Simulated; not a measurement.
# SiC (Moissanite): second-harmonic generation and kin

How strongly does SiC (Moissanite) double the frequency of light?

Main program and level: unnamed code; DFT, PBE, plane-wave PAW, default files, scalar-relativistic, independent-particle optical response without local fields.

Report form: the programs' logs are mostly left out.

## (1) Set-up

It takes space group P6_3mc (No. 186, hexagonal). Conventional cell: a = 3.076 Å, b = 3.076 Å, c = 5.048 Å, α = 90.00°, β = 90.00°, γ = 120.00°. Si has 4 C at 1.87 to 1.94 Å nearest. Nearest to C lie 4 Si at 1.87 to 1.94 Å. Farther neighbours are not listed.

Structure file:

```cif
data_structure
_symmetry_space_group_name_H-M 'P6_3mc'
_symmetry_Int_Tables_number 186
_cell_length_a 3.0760
_cell_length_b 3.0760
_cell_length_c 5.0480
_cell_angle_alpha 90.000
_cell_angle_beta 90.000
_cell_angle_gamma 120.000
_cell_volume 41.36
loop_
_atom_site_label
_atom_site_type_symbol
_atom_site_symmetry_multiplicity
_atom_site_Wyckoff_symbol
_atom_site_fract_x
_atom_site_fract_y
_atom_site_fract_z
_atom_site_occupancy
Si1 Si 2 b 0.66667 0.33333 0.50000 1
C1 C 2 b 0.66667 0.33333 0.88500 1
```

## (2) Ground state and bands

First the ground state: is it a metal or has it a gap?

This step: DFT, PBE, plane-wave PAW, default files, scalar-relativistic, ground state.

input.yaml reads:

```yaml
crystal:
  lattice:
    - [3.076, 0.0, 0.0]
    - [-1.538, 2.663894142, 0.0]
    - [0.0, 0.0, 5.048]
  atoms:
    - { symbol: Si, position: [0.6666666667, 0.3333333333, 0.5] }
    - { symbol: Si, position: [0.3333333333, 0.6666666667, 0.0] }
    - { symbol: C, position: [0.6666666667, 0.3333333333, 0.885] }
    - { symbol: C, position: [0.3333333333, 0.6666666667, 0.385] }
kpoints:
  mp_grid: { grid: [8, 8, 5] }
  band_path:
    path:
      - [[0.0, 0.0, 0.0], [0.5, 0.0, 0.0], [0.33333333, 0.33333333, 0.0], [0.0, 0.0, 0.0], [0.0, 0.0, 0.5], [0.5, 0.0, 0.5], [0.33333333, 0.33333333, 0.5], [0.0, 0.0, 0.5]]
      - [[0.5, 0.0, 0.5], [0.5, 0.0, 0.0]]
      - [[0.33333333, 0.33333333, 0.0], [0.33333333, 0.33333333, 0.5]]
    npoints: 6
scf:
  occupations: { method: fermi_dirac, width: 0.05 }
  n_extra_bands: 8
hamiltonian:
  xc: pbe
  pseudopotentials: { kind: paw }
output:
  forces: true
  stress: true
  populations: true
  write_bands: true
  write_density: true
  write_potential: true
  elf: true
  volumetric_format: npy
```

Command:

```sh
$ dft run input.yaml --threads 4 --pin off --max-ram 8192MiB --backend cpu --events-out ev --progress --plain --runs-dir out
```

Run time: 0.96 s. Hardware: 4 threads of Arm Neoverse V2, shared host; peak memory 0.45 GiB.

Read-outs, printed or worked out from the files:

```
free energy                  : -1774.2649 eV
Fermi energy                 : 11.02 eV
gap by band count            : 2.580 eV
electrons                    : 16
symmetry operations          : 12
pressure                     : 3.694 GPa
gap on the k-mesh            : 2.580 eV
volume                       : 41.36 Å³
gap on the path              : 2.325 eV
least direct gap on the path : 4.079 eV
```

There is a gap, 2.32 eV on the path. The cell is left with a pressure of 3.7 GPa and forces up to 0.75 eV/Å, as it stands unrelaxed at this level.

## (3) Spectrum

The spectrum is a sum over vertical transitions between filled and empty bands at the fixed density, so many empty bands are needed.

This step: DFT, PBE, plane-wave PAW, default files, scalar-relativistic, independent-particle optical response without local fields.

input.yaml, the sections that differ from step 2:

```yaml
kpoints:
  mp_grid: { grid: [8, 8, 5] }
scf:
  occupations: { method: fixed }
output:
  optics:
    e_range: [0, 20]
    de: 0.05
    sigma: 0.15
    nscf_kmesh: { grid: [12, 12, 5] }
    bands: { spectra_wanted_up_to: 20 }
# crystal, hamiltonian: as in step 2
```

Run time: 14 s. Hardware: 4 threads; peak memory 0.73 GiB.

Read-outs, printed or worked out from the files:

```
electronic dielectric constant ε∞, mean over x, y and z (by symmetry where fewer were run) : 7.294
absorption onset, first axis (α over 10⁴ cm⁻¹, or the direct gap if that lies higher)      : 4.648 eV
main peak of Im epsilon, first axis                                                        : 6.484 eV
least direct gap on the mesh                                                               : 4.079 eV
bands summed                                                                               : 31
spectra valid up to                                                                        : 27.31 eV
program's estimate of the k-sum error in Im epsilon                                        : 0.05 %
electrons in the f-sum                                                                     : 13.55
```

The Im ε has structure finer than the step of the table below, so its rows give means over 0.5 eV, whole bins alone (the curve runs from 0 to 20 eV). Peaks (eV: height): E ∥ x or y 6.50: 21.6; E ∥ z 6.50: 21.3, 7.40: 18.6.

The Im ε by photon energy; means over each step:

```
photon energy (eV)  E ∥ x or y   E ∥ z
               4.0      1.1e-4  4.0e-5
               4.5      0.0795   0.456
               5.0        1.52    7.33
               5.5        4.51    11.1
               6.0        14.3    16.2
               6.5        21.2    19.9
               7.0        17.9    14.7
               7.5        12.4    16.9
               8.0        12.9    11.9
               8.5        11.8    9.59
               9.0        10.0    8.89
               9.5        7.91    6.20
              10.0        6.05    5.05
              10.5        4.73    4.34
              11.0        3.85    3.67
              11.5        3.38    3.16
              12.0        2.90    2.72
              12.5        2.42    2.34
              13.0        2.05    1.94
              13.5        1.72    1.62
              14.0        1.43    1.32
              14.5        1.23    1.10
              15.0        1.06   0.915
              15.5       0.904   0.795
              16.0       0.776   0.694
              16.5       0.656   0.627
              17.0       0.560   0.579
              17.5       0.488   0.518
              18.0       0.425   0.446
              18.5       0.384   0.379
              19.0       0.336   0.336
              19.5       0.269   0.325
```

## (4) Second-order susceptibility

The static χ(2) follows from first-order wave functions by the 2n+1 theorem, local fields included.

This step: DFT, PBE, plane-wave PAW, default files, scalar-relativistic, static second-order response by perturbation theory.

Changes to input.yaml since step 3:

```diff
@@ -17,8 +17,3 @@
   pseudopotentials: { kind: paw }
-output:
-  optics:
-    e_range: [0, 20]
-    de: 0.05
-    sigma: 0.15
-    nscf_kmesh: { grid: [12, 12, 5] }
-    bands: { spectra_wanted_up_to: 20 }
+dielectric:
+  raman: true
```

Run time: 1.7 min. Hardware: 4 threads; peak memory 1.7 GiB; 6.8 min of CPU time.

This step gave:

```
largest chi(2) component at low energy : 12.23 pm/V
```

Static second-order susceptibility; symmetry ties some of these components together. Chi2, by row:

```
component  χ(2) (pm/V)  d (pm/V)
      xxz       -12.23     -6.12
      yyz       -12.23     -6.12
      zzz         3.17      1.59
```

## (5) Summary of results

```yaml
gap_on_the_path: 2.32 eV
least_direct_gap_on_the_path: 4.08 eV
electronic_dielectric_constant_eps_infinity_mean_over_x_y_and_z_by_symmetry_where_fewer_were_run_independent_particles: 7.29
absorption_onset_first_axis_alpha_over_1e4_cm_minus1_or_the_direct_gap_if_that_lies_higher: 4.65 eV
main_peak_of_im_epsilon_first_axis: 6.48 eV
largest_chi_2_component_at_low_energy_second_order_susceptibility: 12.2 pm/V
```

**Reading.** The largest component at low energy is 12.2 pm/V. In the base spectrum excitons and phonon-assisted transitions are missing, and so are local fields; PBE gaps are as a rule too small, which pulls the onset down and ε∞ up. In the base run ε includes the program's bounded estimate of what the bands above those summed add.

[Logs are printed without paths, hosts, clocks, repeated set-up lines and the standing remarks that a program may print on its own settings, such as how far it seeks lower states.]

[Hosts, paths, dates, database ids (printed as entryN), source tags and the programs' standing remarks are cut or masked in the printed files.]
